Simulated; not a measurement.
# V_O (site 1) (0) in a 144-atom cell of ZrO2 (Pca2_1), part 2 of 2

One charge state (0) of a vacancy in ZrO2 (Pca2_1), run in a cell of 144 host atoms with 1 O taken out.

Plane-wave PAW DFT, PBEsol and PBE0; relaxation and single points of a defect supercell.

So far. Step 3 (Single point on the relaxed structure): Under PBEsol at one point at (¼, ¼, ¼), the highest filled state is spread over 10 of 143 atoms, and the lowest empty one, 1.08 eV above it, is spread over 35 of 143 atoms.

### Step 4. Geometry, PBE0

Level of this step: plane-wave PAW DFT, PBE0; relaxation of all atoms of a supercell.

A change of functional changes the forces, most of all where a carrier localises, so the structure is relaxed again under PBE0.

The sampling is now the zone centre alone.

Contents of q0.hrelax/input.yaml:

```yaml
crystal:
  checkpoint: "../q0.relax.run"
  host: checkpoint
basis:
  ecutwfc: 420
  xc_grid: 2
hamiltonian:
  xc: pbe0
kpoints:
  mp_grid: { grid: [1, 1, 1] }
scf:
  occupations: { method: fixed }
  max_iter: 60
output:
  forces: true
  charged_corrections:
    epsilon: [5.42, 5.73, 5.43]
    static_epsilon: [22.57, 28.82, 27.19]
    defect_position: [0.449356, 0.46632, 0.53537]
relax:
  f_tol: 0.03
  max_steps: 40
  escape_saddle: false
checkpoint:
  read: "../q0.relax.run"
  write: "../q0.hrelax.run"
  compress: false
  write_wavefunctions: true
  write_every: 100000
```

The run is started by

```sh
$ dft run input.yaml --threads 32 --pin off --max-ram 131891MiB --backend cuda --events-out ev --progress --plain --runs-dir out
```

Numbers of over 12 decimals in the logs are rounded to 6 here.

The log of the run:

```text
[...]
Warning: checkpoint.read: hamiltonian.xc differs: saved pbesol, current pbe0; the SCF iterates under this deck's functional from the saved state
[...]
davidson cushion auto → on  (no smearing: the cushion is to keep the highest requested band from converging to the state above it; pin scf.eigensolver.cushion to override)
[...]
Crystal: 143 atoms, lattice volume = 1615.223 Å³
Basis set: ecut = 420 eV, 31607 PW (Γ), exchange–correlation on 144×160×216 points (8 copies of the dense FFT grid, shifted against one another)
Bands: 716, of which v1, the nominal top of the filled ones, is band 573 counted from 1 (572 counted from 0)
Symmetry: 1 space group operations
[...]
k-points: 1
[...]
SCF iter   2: F=—  HF=-254978.534318 eV  |Δ(HF+E_count)|=   3.98e-1  Δρ=1.30e-2  dr2=2.40e0  Hψ=2099
[...]
Free energy (F): -255078.088919 eV
[...]
Internal energy: -255078.088919 eV  (E = F + TS)
E sigma→0 (E₀):  -255078.088919 eV
Fermi energy:    13.275359 eV
[...]
--- Forces (eV/Å), atoms counted from 1 ---
  atom   1  Zr     0.00006801    -0.00306540     0.02386925
  atom   2  Zr     0.00229819    -0.00208089     0.02480348
  [... 4 atoms left out ...]
  [... 137 more lines of this table ...]
  max |Σ_I F_I| component: 6.67e-4 eV/Å
--- Band table (eV) ---
[...]
guard bands above this table: 66 of the run's 716 bands. The solve was not asked for them (output.publish_guard_bands: true or output.eigenvalues: true publishes all)
--- Relaxed structure (7 steps of the walk, 6 accepted, 0 SCFs on fresh bases) ---
  F+E_penalty+E_count = -255078.08891916 eV   max|allowed force component| = 2.622e-2 eV/Å
  atoms:
    - { symbol: Zr, position: [0.082504, 0.866518, 0.250299] }
    - { symbol: Zr, position: [0.333307, 0.366003, 0.249414] }
    [... 4 atoms left out ...]
  [... 137 more lines of this table ...]
```

Run time: 47 s. Hardware: 1 × NVIDIA GB200 with 32 threads of Arm Neoverse V2, shared host; peak memory 3.3 GiB.

Step by step:

```csv
step,energy less that of the first step (eV),largest force component (eV/Å)
1,0.0000,0.2410
2,-0.0321,0.1129
3,-0.0459,0.0653
4,0.0188,0.3728
5,-0.0601,0.0591
6,-0.0613,0.0318
7,-0.0613,0.0262
```

Relaxation step 4 was tried and not accepted.

The atoms that moved most (Å):

```csv
atom,dx,dy,dz,length
O65,0.023,0.020,-0.024,0.039
Zr102,-0.004,0.018,0.027,0.033
O140,0.010,-0.023,-0.021,0.032
O142,0.021,0.024,0.000,0.032
O36,-0.023,-0.011,-0.016,0.030
O136,0.014,0.019,-0.016,0.029
O116,0.014,-0.014,-0.020,0.028
Zr28,-0.016,-0.023,-0.002,0.028
```

The largest force component ends at 0.0262 eV/Å, within the tolerance of 0.03 eV/Å. The energy fell by 0.06 eV.

The atoms nearest to the centre after the run:

```csv
atom,distance (Å)
Zr28,2.025
Zr102,2.146
Zr26,2.160
O104,2.447
O108,2.638
O36,2.690
O65,2.803
O110,2.814
O41,2.818
O34,2.819
```

### Step 5. Single point on the relaxed structure

This run also reports how far each state near the gap is spread.

Contents of q0.hyb/input.yaml:

```yaml
crystal:
  checkpoint: "../q0.hrelax.run"
  host: checkpoint
basis:
  ecutwfc: 420
  xc_grid: 2
hamiltonian:
  xc: pbe0
kpoints:
  mp_grid: { grid: [1, 1, 1] }
scf:
  occupations: { method: fixed }
  max_iter: 60
output:
  forces: true
  charged_corrections:
    epsilon: [5.42, 5.73, 5.43]
    static_epsilon: [22.57, 28.82, 27.19]
    defect_position: [0.449356, 0.46632, 0.53537]
  eigenvalues: true
  eigenstates: { localisation: true }
checkpoint:
  read: "../q0.hrelax.run"
  write: "../q0.hyb.run"
  compress: false
  write_wavefunctions: false
  write_every: 100000
```

The log of the run:

```text
[...]
GPU FFT provider: cuFFT
GPU libraries: cuBLAS 13.8.1, cuFFT 12.4.0, cuSOLVER 12.3.2
[...]
Crystal: 143 atoms, lattice volume = 1615.223 Å³
Basis set: ecut = 420 eV, 31607 PW (Γ), exchange–correlation on 144×160×216 points (8 copies of the dense FFT grid, shifted against one another)
Bands: 716, of which v1, the nominal top of the filled ones, is band 573 counted from 1 (572 counted from 0)
Symmetry: 1 space group operations
[...]
k-points: 1
[...]
GPU buffer pool allocated for 622080 grid points (all kernels)
[...]
Frozen-core exchange: fock
[...]
SCF iter   2: F=-255078.088919 eV  HF=-255078.088919 eV  |Δ(HF+E_count)|=   9.34e-9  Δρ=1.31e-6  dr2=4.66e-8 sched 5.47e-12)  Hψ=1824
SCF 1 converged in 2 iterations: F = -255078.088919 eV  dr2 = 4.66e-8
  Residual-converged pass: ⟨swp⟩=2.0  Hψ=1385  notcnv=0  max |occ|·‖R‖ = 4.6e-6 eV (tolerance 6.7e-6 eV)  dr2=4.74e-8  dr2_onsite=8.01e-10  max |Δocc| = 0.0e0
[...]
hybrid outer 1: dexx = +5.994e-9 eV, tail = 9.45e-8 eV
[...]
SCF 2 converged in 5 iterations: F = -255078.088919 eV  dr2 = 1.55e-10
[...]
Free energy (F): -255078.088919 eV
[...]
Internal energy: -255078.088919 eV  (E = F + TS)
E sigma→0 (E₀):  -255078.088919 eV
Fermi energy:    13.275306 eV
[...]
--- Forces (eV/Å), atoms counted from 1 ---
  atom   1  Zr     0.00004827    -0.00308628     0.02368757
  atom   2  Zr     0.00234406    -0.00208954     0.02469532
  [... 4 atoms left out ...]
  [... 137 more lines of this table ...]
  max |Σ_I F_I| component: 2.37e-4 eV/Å
--- Band table (eV) ---
[...]
```

The job ended after 10 s (1 × NVIDIA GB200 with 32 threads; peak memory 3.3 GiB; 49 s of CPU time).

Under PBE0 at the zone centre alone, the highest filled state is spread over 8 of 143 atoms, and the lowest empty one, 2.80 eV above it, is spread over 23 of 143 atoms.

From the caveats of place-levels on the PBE0 run of this state at the zone centre alone, each cut to its opening words:

- charge 0: its only k-point is the zone centre, where a defect's energies can be off by tenths of an eV or more

### Step 6. Outcome

```json
{
  "charge": "0",
  "total moment": "none, the run has no spin polarisation",
  "energy gained in the first finished relaxation of this state as set up": "2.81 eV, from the randomly displaced start",
  "largest displacement from the ideal sites (PBE0)": "0.10 Å, counted against the far atoms",
  "atoms nearest to the centre (PBE0)": "Zr 2.03, Zr 2.15, Zr 2.16, O 2.45, O 2.64, O 2.69 Å",
  "highest filled state at the first k-point (PBEsol, one point at (¼, ¼, ¼))": "spread over 10 of 143 atoms",
  "lowest empty state at the first k-point (PBEsol, one point at (¼, ¼, ¼))": "1.08 eV above it, spread over 35 of 143 atoms",
  "highest filled state at the first k-point (PBE0, zone centre alone)": "spread over 8 of 143 atoms",
  "lowest empty state at the first k-point (PBE0, zone centre alone)": "2.80 eV above it, spread over 23 of 143 atoms"
}
```

At charge 0 the cell relaxes by 2.81 eV from its start (a figure that depends in part on that start) in its first finished relaxation; after the last one (PBE0) atoms stand up to 0.10 Å from the ideal sites; at the first k-point (PBEsol, one point at (¼, ¼, ¼)) the highest filled state is spread over 10 of 143 atoms and the lowest empty one lies 1.08 eV above it. place-levels (PBE0) holds charge 0 at 0 μB, and puts (+1/0) at 4.47 eV and (0/−1) at 5.43 eV above the valence top, with a gap of 6.31 eV. The energy fell by 2.811 eV from the randomly displaced start; against the sites as typed, O108 ends farthest off, by 0.09 Å, once the mean shift is taken out. Under PBE0, first to last step the energy falls by 0.061 eV; the largest move, 0.039 Å, is that of O65. Keep in mind (PBE0 results): sampling at the zone centre alone can move energies of charged and open-shell states by tenths of an eV or more in cells of this size.

[Logs are printed without paths, hosts, clocks, repeated set-up lines and the standing remarks that a program may print on its own settings, such as how far it seeks lower states.]

[Hosts, paths, dates, database ids (printed as entryN), source tags and the programs' standing remarks are cut or masked in the printed files.]

[A defect's name tells the site on which it was built; relaxed atoms can leave that site.]

[For some hosts the program warned that the k-mesh of the response run may be too coarse for force constants and the static dielectric constant; such warnings are not shown here.]
